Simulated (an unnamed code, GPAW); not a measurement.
# In2S (model structure): what the settings do to the optical spectrum, part 2 of 2

Settings are changed, step by step, from a base run on In2S (model structure). The structure is a model built here, which may or may not match a known phase. It was built so: All Tl replaced by In in the P-3m1 structure of Tl2S. The cell is first relaxed with the unnamed code.

GPAW 26.7.0; DFT, revPBE, plane-wave PAW (GPAW data sets), scalar-relativistic, RPA, optical limit.

So far. Step 5 (Dielectric function, RPA): The Im ε (E ∥ x) has a distinct peak at 2.51 eV.  Step 6 (Carrier damping, 0.4 eV): The Im ε (base run) has a distinct peak at 2.51 eV. 

## 8. Local-field cutoff, 20 eV (continued)

The Im ε has structure finer than the step of the table below, so its rows give means over 0.5 eV, whole bins alone (the curve runs from 0.619 to 10.6 eV). Peaks (eV: height): base run 1.49: 23.4, 2.62: 21.8; local-field cutoff, 20 eV 1.49: 24.2, 2.59: 22.1.

The runs together. Table of Im ε by photon energy; means over each step:

```csv
photon energy (eV),base run,"local-field cutoff, 20 eV"
1.0,23.1,23.5
1.5,19.4,20.0
2.0,14.7,15.2
2.5,19.9,20.4
3.0,15.2,14.9
3.5,8.69,8.40
4.0,5.66,5.46
4.5,4.01,3.87
5.0,3.14,3.10
5.5,3.09,3.11
6.0,2.94,2.97
6.5,3.18,3.29
7.0,2.52,2.60
7.5,2.00,2.03
8.0,1.51,1.52
8.5,1.25,1.25
9.0,0.763,0.767
9.5,0.593,0.601
10.0,0.612,0.622
```

## 9. Coarser mesh, 6×6×6

A change of the response mesh tests the sum over the zone.

This step: DFT, revPBE, plane-wave PAW (GPAW data sets), scalar-relativistic, bands at fixed density (GPAW 26.7.0).

Input file nscf.py:

```python
from ase.dft.bandgap import bandgap
from gpaw import GPAW, FermiDirac

calc = GPAW('gs.gpw').fixed_density(kpts={'size': (6, 6, 6), 'gamma': True}, nbands=35, convergence={'bands': 29},
                                    occupations=FermiDirac(0.05), txt='nscf.txt')
print('gap (eV)', bandgap(calc, output=None)[0])
print('direct gap (eV)', bandgap(calc, direct=True, output=None)[0])
calc.write('full.gpw', mode='all')
```

On the command line:

```
$ OMP_NUM_THREADS=1 python nscf.py
```

Numbers of over 12 decimals in the logs are rounded to 6 here.

The program printed:

```text
Diagonalizing LCAO Hamiltonian
Converting LCAO to pw mode
convergence criteria:
- Maximum integral of absolute [eigenst]ate change: 4e-08 eV^2 / valence electron
maximum number of iterations: 150

SCF iterations
|iter     |      energy | eigst |  dens |
|iter:   1||             | +2.45 |       |
|iter:   2||             | +0.84 |       |
|iter:   3||             | -0.11 |       |
[...]
|iter:   8||             | -5.88 |       |
|iter:   9||             | -6.98 |       |
|iter:  10||             | -7.71c|       |
SCF steps: 10
  __  _  _
 | _ |_)|_||  |
 |__||  | ||/\| - 26.7.0

Versions:
  Python: 3.12.14
  ASE:    3.29.0
  Numpy:  2.5.5
  Scipy:  1.18.1
  Libxc:  7.0.0

Input parameters:
  mode=PW(ecut=500.0),
  convergence={'bands': 29},
  gpts=array([24, 24, 30]),
  kpts=MonkhorstPack(size=(6, 6, 6), gamma=True),
  maxiter=150,
  nbands=35,
  occupations=Occupations(name='fermi-dirac', width=0.05, fixmagmom=False),
  parallel={},
  xc=XC(name='revPBE')

--- standard output ---
gap (eV) 0.0
direct gap (eV) 0.0
```

## 10. Dielectric function on the coarser mesh, 6×6×6

This step: DFT, revPBE, plane-wave PAW (GPAW data sets), scalar-relativistic, RPA, optical limit (GPAW 26.7.0).

Input file df.py:

```python
from gpaw.response.df import DielectricFunction

df = DielectricFunction('full.gpw', frequencies={'type': 'nonlinear', 'domega0': 0.03, 'omega2': 8},
                        ecut=80,
                        eta=0.1,
                        nbands=29,
                        rate=0.2,
                        txt='df.txt')
for direction in ['x']:
    df.get_dielectric_function(xc='RPA', direction=direction, filename=f'df_{direction}.csv')
```

On the command line:

```
$ OMP_NUM_THREADS=1 python df.py
```

The program printed:

```text
Using integrator: PointIntegrator
NonLinearFrequencyDescriptor(from 0.000 to 28.733 eV, 386 points)
Nonperiodic BCs:  [False False False]
Using integrator: PointIntegrator
NonLinearFrequencyDescriptor(from 0.000 to 28.733 eV, 386 points)
Nonperiodic BCs:  [False False False]
Using integrator: PointIntegrator

Calculating chi0 body with:
    Ground state adapter containing:
    Number of spins: 1
    Number of kpoints: 216
    Number of irreducible kpoints: 112
    Number of completely occupied states: 15
    Number of partially occupied states: 19

[...]
Integral kind: spectral function wings

Calculating drude chi0 with:
    Number of frequency points:386
    Plasma frequency decay rate: 0.2 eV

    Ground state adapter containing:
    Number of spins: 1
    Number of kpoints: 216
    Number of irreducible kpoints: 112
    Number of completely occupied states: 15
    Number of partially occupied states: 19

Symmetries of q_c:
    Direct symmetries (Uq -> q): 2
    Indirect symmetries (TUq -> q): 0
In total 2 allowed symmetries.

112 groups of equivalent kpoints. 48.148148% reduction.

Integral kind: intraband
Plasma frequency:
[[4.88+0.j 0.03+0.j 0.01+0.j]
 [0.03+0.j 4.88+0.j 0.  +0.j]
 [0.01+0.j 0.  +0.j 4.81+0.j]]
```

The sum runs over mesh points 0.29 Å⁻¹ apart with no interpolation, so peaks are partly noise of the mesh, and the Drude plasma energy, a sum over the Fermi surface, isn't converged.

The runs together. Table of Im ε by photon energy; read off at these points:

```csv
photon energy (eV),base run,"dielectric function on the coarser mesh, 6×6×6"
0.750,18.8,26.5
1.000,8.77,12.0
1.250,9.90,7.56
1.500,12.6,6.03
1.750,13.5,11.8
1.804,14.1,14.2
2.000,12.1,12.1
2.250,15.0,16.8
2.394,17.7,26.9
2.500,19.9,20.8
2.750,16.8,15.9
3.000,14.4,11.7
3.250,11.9,12.0
3.500,10.2,11.3
3.750,9.35,10.5
4.000,9.11,7.68
4.250,8.17,7.10
4.500,5.74,4.74
4.750,4.76,4.81
5.000,3.93,4.39
5.250,3.99,5.28
5.500,3.70,3.93
5.750,3.48,3.80
6.000,3.41,3.05
6.250,3.18,3.27
6.500,2.97,3.14
6.750,2.72,2.34
7.000,2.52,2.17
7.250,2.10,2.08
7.500,2.05,2.33
7.750,1.96,2.04
8.000,1.74,1.61
8.250,1.73,1.69
8.500,1.61,1.82
8.750,1.37,1.39
9.000,1.19,1.29
9.250,1.02,0.987
9.500,1.02,1.01
9.750,0.984,0.954
10.000,0.809,0.678
10.250,0.816,0.716
10.500,0.739,0.722
```

## 11. Outcome

**Reading.** The carriers' damping of 0.2 eV is typed, not computed; it shapes the response at the lowest energies. Spin-orbit coupling is left out although heavy atoms are present. The curves end at 11 eV, about where the summed bands run out. GPAW's carrier term has the form −ωp²/(ω + i·rate)², which damps like twice the rate and fails at low energy, so the curves leave the lowest energies out. In the base run the sum runs over mesh points 0.15 Å⁻¹ apart with no interpolation, so peaks are partly noise of the mesh, and the Drude plasma energy, a sum over the Fermi surface, isn't converged.

[Machine, clock and banner lines and Python warnings are left out of the logs.]

[Logs are printed without paths, hosts, clocks, repeated set-up lines and the standing remarks that a program may print on its own settings, such as how far it seeks lower states.]

[Hosts, paths, dates, database ids (printed as entryN), source tags and the programs' standing remarks are cut or masked in the printed files.]
